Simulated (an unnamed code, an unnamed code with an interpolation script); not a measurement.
# MoS2 (P6_3/mmc): what limits a Wannier interpolation of GW, part 2 of 2

How do the Wannier model and the GW settings move the interpolated bands of MoS2 (P6_3/mmc)?

unnamed code; maximally localised Wannier functions, LDA, plane waves, PAW; PAW set soft_1. Known limits of the many-body steps: not at the basis limit; no spin-orbit coupling; coarse k mesh.

So far. Step 6 (G0W0: 3×3×1 mesh, 492 empty bands, screening to 160 eV …): The G0W0 gap on the mesh is 1.603 eV.

The database entry behind the starting cell differs from later determinations by our own check (about 0.3 % long), so it need not match the best structure at ambient conditions.

## (7) G0W0: 6×6×2 mesh, 228 empty bands, screening to 96 eV, PAW set soft_1 files

Level of this step: G0W0 on LDA, plane waves, PAW; PAW set soft_1 (unnamed code).

File input.yaml:

```yaml
crystal:
  lattice:
    - [3.169, 0.0, 0.0]
    - [-1.5845, 2.7444345, 0.0]
    - [0.0, 0.0, 12.324]
  atoms:
    - { symbol: Mo, position: [0.33333333, 0.66666667, 0.25] }
    - { symbol: Mo, position: [0.66666667, 0.33333333, 0.75] }
    - { symbol: S, position: [0.33333333, 0.66666667, 0.623] }
    - { symbol: S, position: [0.66666667, 0.33333333, 0.123] }
    - { symbol: S, position: [0.33333333, 0.66666667, 0.877] }
    - { symbol: S, position: [0.66666667, 0.33333333, 0.377] }
kpoints:
  mp_grid: { grid: [6, 6, 2] }
hamiltonian:
  xc: lda
  pseudopotentials: { kind: paw, paw: { folder: soft_1 }, xc_functional: pbe }
scf:
  occupations: { method: fixed }
gw:
  n_empty_bands: 228
  ecut_chi: 96
  qp_bands: [v14, c6]
  screening: { model: contour_deformation }
```

Started as:

```sh
> dft run input.yaml --threads 3 --pin off --max-ram 92160MiB --backend cuda --events-out ev --progress --plain --runs-dir out --devices 1 --max-vram 13GiB
```

Numbers of over 12 decimals in the logs are rounded to 6 here.

The program printed:

```text
GPUs: using 1 of 1 available (devices: 1).
[...]
GPU FFT provider: cuFFT
GPU libraries: cuBLAS 13.8.2, cuFFT 12.4.0, cuSOLVER 12.3.4
Crystal: 6 atoms, lattice volume = 107.183 Å³
Basis set: ecut = 420 eV, 2081 PW (Γ)
Bands: 32, of which v1, the nominal top of the filled ones, is band 26 counted from 1 (25 counted from 0)
Symmetry: 24 space group operations
[...]
k-points: 14 of 72
[...]
0    20      8.4759   -20.2360     1.6404   -18.8010  0.7367     8.6806     8.6813  root
[...]
13    29     12.8847   -12.4573    -4.6000   -17.7821  0.7446    13.6225    13.6094  root
    13    30     12.8847   -12.4573    -4.6000   -17.7821  0.7446    13.6225    13.6094  root
    13    31     13.5055   -15.1226    -5.1303   -20.9450  0.6964    14.2218    14.1976  root
    13    32     13.5055   -15.1226    -5.1303   -20.9450  0.6964    14.2218    14.1976  root
[key lines of the parts left out:]
SCF converged after 8 iterations
Free energy (F): -13169.755263 eV
Fermi energy:    10.663038 eV
```

The job ended after 32 s (1 × NVIDIA H100 80GB HBM3 (shared by 6 runs) with 3 threads of AMD EPYC 7R13 (Zen 3), shared host; peak memory 1.3 GiB; 44 s of CPU time).

The G0W0 gap on the mesh is 1.172 eV.

## (8) G0W0: 6×6×2 mesh, 492 empty bands, screening to 160 eV, plasmon pole, PAW set soft_1 files

Changes to input.yaml since step 7:

```diff
@@ -20,5 +20,5 @@
 gw:
-  n_empty_bands: 228
-  ecut_chi: 96
+  n_empty_bands: 492
+  ecut_chi: 160.0
   qp_bands: [v14, c6]
-  screening: { model: contour_deformation }
+  screening: { model: godby_needs }
```

The program printed:

```text
GPUs: using 1 of 1 available (devices: 1).
[...]
GPU FFT provider: cuFFT
GPU libraries: cuBLAS 13.8.2, cuFFT 12.4.0, cuSOLVER 12.3.4
Crystal: 6 atoms, lattice volume = 107.183 Å³
Basis set: ecut = 420 eV, 2081 PW (Γ)
Bands: 32, of which v1, the nominal top of the filled ones, is band 26 counted from 1 (25 counted from 0)
Symmetry: 24 space group operations
[...]
k-points: 14 of 72
[...]
0    20      8.4759   -20.2360     1.4485   -18.8010  0.7741     8.4895     8.4895  root
[...]
13    29     12.8847   -12.4573    -4.7075   -17.7821  0.7827    13.5018    13.5020  root
    13    30     12.8847   -12.4573    -4.7075   -17.7821  0.7827    13.5018    13.5020  root
    13    31     13.5055   -15.1226    -5.1436   -20.9450  0.7658    14.1868    14.1843  root
    13    32     13.5055   -15.1226    -5.1436   -20.9450  0.7658    14.1868    14.1843  root
[key lines of the parts left out:]
SCF converged after 8 iterations
Free energy (F): -13169.755263 eV
Fermi energy:    10.663038 eV
```

Elapsed: 2 min, on 1 × NVIDIA H100 80GB HBM3 (shared by 6 runs) with 3 threads; peak memory 4.1 GiB.

The G0W0 gap on the mesh is 1.224 eV.

## (9) Interpolated results

Times are wall times on 1 × NVIDIA H100 80GB HBM3 (shared by 6 runs) with 3 threads of AMD EPYC 7R13 (Zen 3), shared host, good to a factor of about two.

```
GW mesh  empty bands  cutoff (eV)            frequency  gap on mesh (eV)  gap over zone (eV)  direct gap (eV)  valence width (eV)  GW time
  6×6×2          492          160  contour deformation             1.219               1.216            2.072               7.071  2.3 min
  3×3×1          492          160  contour deformation             1.603               1.224            2.121               7.062     13 s
  6×6×2          228           96  contour deformation             1.172               1.168            2.063               7.163     32 s
  6×6×2          492          160         plasmon pole             1.224               1.222            2.147               7.346    2 min
```

## (10) Summary of results

* 6×6×2 mesh, 492 empty bands, screening to 160 eV, PAW set soft_1 files: 1.22 eV
* 3×3×1 mesh, 492 empty bands, screening to 160 eV, PAW set soft_1 files: 1.22 eV
* 6×6×2 mesh, 228 empty bands, screening to 96 eV, PAW set soft_1 files: 1.17 eV
* 6×6×2 mesh, 492 empty bands, screening to 160 eV, plasmon pole, PAW set soft_1 files: 1.22 eV

The largest change, −0.05 eV in the gap over the zone, comes with 6×6×2 mesh, 228 empty bands, screening to 96 eV, PAW set soft_1 files. The first run is a reference, not a converged one, and where a row moves several settings no single cause can be named. Rows on another GW mesh add that mesh's corrections to the bands of the one model. Coarser Wannier mesh (6×6×2): the miss near the gap goes from under 1 (the model on 12×12×4) to 6 meV and the total spread from 38.9 to 36.7 Å². With 3×3×1 mesh, 492 empty bands, screening to 160 eV, PAW set soft_1 files the gap over the zone moves by +0.01 eV and that on the mesh by +0.38 eV. With 6×6×2 mesh, 228 empty bands, screening to 96 eV, PAW set soft_1 files the gap over the zone moves by −0.05 eV and that on the mesh by −0.05 eV. With 6×6×2 mesh, 492 empty bands, screening to 160 eV, plasmon pole, PAW set soft_1 files the gap over the zone moves by +0.01 eV and that on the mesh by +0.01 eV. Gaps over the zone and on the mesh differ where an edge lies off the mesh, or where a GW run starts from another density: the starting gap over the zone is 0.799 eV, on the GW meshes it is 0.813 eV and 1.063 eV. The 6×6×2 mesh is coarse for this cell (its supercell is 19 Å along the shortest edge). The RPA ε∞ on it, from the LDA start, is 6.62 and 15.29; such meshes misread the long-range screening, most where the gap is narrow. The many-body steps are scalar-relativistic: spin-orbit coupling is not in them.

[Paths, hosts, dates, memory and timing lines, banners, echoed tables and standing remarks are left out of the program output.]

[Logs are printed without paths, hosts, clocks, repeated set-up lines and the standing remarks that a program may print on its own settings, such as how far it seeks lower states.]

[Runs of the session that timed out or met a known fault of the program may be left out.]

[Hosts, paths, dates, database ids (printed as entryN), source tags and the programs' standing remarks are cut or masked in the printed files.]
